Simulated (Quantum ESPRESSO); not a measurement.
# PrP: parallel and opposed starts, part 2 of 2

A self-consistent run ends on one state, which hangs on the start. Several orders of PrP are started in Quantum ESPRESSO and their energies compared.

Quantum ESPRESSO 7.5; PBE with U = 7.5 eV on Pr f (atomic projectors); plane waves with SSSP 1.3 efficiency PBE potentials, no spin-orbit coupling.

So far. Step 3 (Run 2 (antiferro q=(0,0,1/2) +−)): After 118 cycles the residual stands at 12.

## (5) Run 4, typed as no spin polarisation

pw.in reads:

```
&CONTROL
  calculation = 'scf'
  prefix = 'pwscf'
  outdir = './tmp'
  pseudo_dir = './pseudo'
  disk_io = 'nowf'
/
&SYSTEM
  ibrav = 0
  celldm(1) = 8
  nat = 2
  ntyp = 2
  ecutwfc = 50
  ecutrho = 400
  nbnd = 15
  occupations = 'smearing'
  smearing = 'fd'
  degauss = 0.00734986
/
&ELECTRONS
  conv_thr = 4d-09
  electron_maxstep = 150
  mixing_beta = 0.3
/
ATOMIC_SPECIES
Pr    140.9077 Pr.paw.z_13.atompaw.wentzcovitch.v1.2.upf
P      30.9738 P.pbe-n-rrkjus_psl.1.0.0.UPF
CELL_PARAMETERS alat
   0.0000000000000    0.6944743508000    0.6944743508000
   0.6944743508000    0.0000000000000    0.6944743508000
   0.6944743508000    0.6944743508000    0.0000000000000
ATOMIC_POSITIONS crystal
Pr      0.5000000000    0.5000000000    0.5000000000
P       0.0000000000    0.0000000000    0.0000000000
K_POINTS automatic
8 8 8 0 0 0
HUBBARD {atomic}
U Pr-4f 7.5000
```

The run is started by

```
$ OMP_NUM_THREADS=1 mpirun -n 2 pw.x -nk 2 -in pw.in > pw.out
```

The program printed:

```text
     [... lines left out ...]
Program PWSCF v.7.5 starts
     [... lines left out ...]
     number of atoms/cell      =            2
     [... lines left out ...]
     number of electrons       =        18.00
     number of Kohn-Sham states=           15
     kinetic-energy cutoff     =      50.0000  Ry
     charge density cutoff     =     400.0000  Ry
     scf convergence threshold =      4.0E-09
     [... lines left out ...]
     48 Sym. Ops., with inversion, found
     [... lines left out ...]
     number of k points=    29  Fermi-Dirac smearing, width (Ry)=  0.0073
     [... lines left out ...]
     iteration # 32     ecut=    50.00 Ry     beta= 0.30
     [... lines left out ...]
     Tr[ns(  1)] =   2.01432
     [... lines left out ...]
     the Fermi energy is    10.5903 ev
!    total energy              =    -522.16185483 Ry
     estimated scf accuracy    <          3.1E-09 Ry
     smearing contrib. (-TS)   =      -0.02360500 Ry
     [... lines left out ...]
     convergence has been achieved in  32 iterations
```

The job ended after 52 s (2 MPI ranks of Intel Xeon 6975P-C (Granite Rapids), shared host; peak memory 0.58 GiB; 1.7 min of CPU time).

Numbers from this step:

```yaml
smearing_term_ts: 0.3212 eV
final_state: non-magnetic (no spin polarisation)
```

## (6) What a mistake does

As a test, an input with a fault in it is run.

pw.in reads:

```
&CONTROL
  calculation = 'scf'
  prefix = 'pwscf'
  outdir = './tmp'
  pseudo_dir = './pseudo'
  disk_io = 'nowf'
/
&SYSTEM
  ibrav = 0
  nat = 2
  ntyp = 2
  ecutwfc = 50
  ecutrho = 400
  nbnd = 16
  occupations = 'smearing'
  smearing = 'fd'
  degauss = 0.5
  nspin = 2
  starting_magnetization(1) = 0.1538
  starting_magnetization(2) = 0
/
&ELECTRONS
  conv_thr = 4d-09
  electron_maxstep = 50
  mixing_beta = 0.3
/
ATOMIC_SPECIES
Pr    140.9077 Pr.paw.z_13.atompaw.wentzcovitch.v1.2.upf
P      30.9738 P.pbe-n-rrkjus_psl.1.0.0.UPF
CELL_PARAMETERS angstrom
   0.0000000000    2.9400000000    2.9400000000
   2.9400000000    0.0000000000    2.9400000000
   2.9400000000    2.9400000000    0.0000000000
ATOMIC_POSITIONS crystal
Pr      0.5000000000    0.5000000000    0.5000000000
P       0.0000000000    0.0000000000    0.0000000000
K_POINTS automatic
8 8 8 0 0 0
HUBBARD {atomic}
U Pr-4f 7.5000
```

The program printed:

```text
     [... lines left out ...]
Program PWSCF v.7.5 starts
     [... lines left out ...]
     number of atoms/cell      =            2
     [... lines left out ...]
     number of electrons       =        18.00
     number of Kohn-Sham states=           16
     kinetic-energy cutoff     =      50.0000  Ry
     charge density cutoff     =     400.0000  Ry
     scf convergence threshold =      4.0E-09
     [... lines left out ...]
     48 Sym. Ops., with inversion, found
     [... lines left out ...]
     number of k points=    29  Fermi-Dirac smearing, width (Ry)=  0.5000
     [... lines left out ...]
     iteration # 50     ecut=    50.00 Ry     beta= 0.30
     [... lines left out ...]
     estimated scf accuracy    <       0.00258911 Ry
     total magnetization       =     0.06 Bohr mag/cell
     absolute magnetization    =     0.18 Bohr mag/cell
     [... lines left out ...]
     convergence NOT achieved after  50 iterations: stopping
[key lines of the parts left out:]
total energy              =    -528.33417400 Ry
```

Run time: 2.8 min. Hardware: 2 MPI ranks; peak memory 0.62 GiB.

Residual by cycle:

cycle, log10 residual and a bar from the least value:
```
        1        1.4 ##############################
        5        0.1 #################
       10       -1.2 ###
       14       -1.1 ####
       19       -1.2 ###
       23       -1.5 
       28       -1.3 ##
       32       -1.3 ##
       37       -1.0 #####
       41       -1.0 #####
       46       -1.4 #
       50       -1.5
```

The run stopped without converging, so none of its numbers is a property of the system.

After 50 cycles the residual stands at 0.035, against 0.054 at cycle 26 and a least value of 0.023. The cap of 50 cycles in the input ended the loop.

The fault put into the input: a smearing width of 0.5 Ry, which is 6.8 eV.

## (7) The states side by side

An order is kept where moments of 0.15 μB or more survive with the typed signs; meshes match where a doubled cell samples the same k points as the first cell.

Orders:

| start | final state | typed order kept | energy over the lowest (meV a seeded atom) | largest site moment (μB) | net moment (μB a cell of the first run) | mesh matched | CPU time (s) |
| --- | --- | --- | --- | --- | --- | --- | --- |
| ferro + | ferromagnetic | yes | 2979 | 1.926 | 1.95 | yes | 191.4 |
| antiferro q=(0,1/2,1/2) +- | antiferromagnetic | yes | 0 | 2.1 | 0 | yes | 1689 |
| no spin polarisation | non-magnetic | - | 3586 | 0 | 0 | yes | 103.8 |

## (8) Fillings of the first corrected shells

| start | type | spin | occupation numbers |
| --- | --- | --- | --- |
| ferro + | Pr | up | 0.001 0.330 0.330 0.330 0.347 0.347 0.347 |
| ferro + | Pr | down | 0.001 0.004 0.004 0.004 0.010 0.010 0.010 |
| antiferro q=(0,1/2,1/2) +- | Pr1 | up | 0.001 0.004 0.004 0.004 0.597 0.597 0.994 |
| antiferro q=(0,1/2,1/2) +- | Pr1 | down | 0.001 0.003 0.003 0.003 0.008 0.008 0.008 |
| antiferro q=(0,1/2,1/2) +- | Pr2 | up | 0.001 0.003 0.003 0.003 0.008 0.008 0.008 |
| antiferro q=(0,1/2,1/2) +- | Pr2 | down | 0.001 0.004 0.004 0.004 0.597 0.597 0.994 |

## (9) Results

```json
{
 "moments, largest by run": "1.93, 2.10, 0 μB",
 "spread of the energies of the runs with moments": "2979 meV a seeded atom"
}
```

In words: Under a U these runs seem to end in unlike orbital states: the fillings of their corrected shells differ, or their energies lie too far apart for exchange alone. The differences are then no exchange energies, and the ranking says little of the magnetic order. Seeding all runs from one set of occupation matrices is the usual remedy. Open 4f shells have many stationary orbital fillings, so the state need not be the lowest, and spin-only moments miss the orbital part. Energies are free energies at an electronic temperature of 1160 K, which lowers moments and differences where the moments are itinerant. Degenerate orbitals of a corrected shell are partly filled. Whether a state of lower symmetry lies under this one was not tested; under a U it often does.

[Logs and program files are shortened in this print: banners, set-up blocks, solver, clock and traceback lines can be left out without a mark of their own.]

[Logs are printed without paths, hosts, clocks, repeated set-up lines and the standing remarks that a program may print on its own settings, such as how far it seeks lower states.]

[Hosts, paths, dates, database ids (printed as entryN), source tags and the programs' standing remarks are cut or masked in the printed files.]

[Where a cell is said to come from a database of computed structures, the database is the Materials Project.]
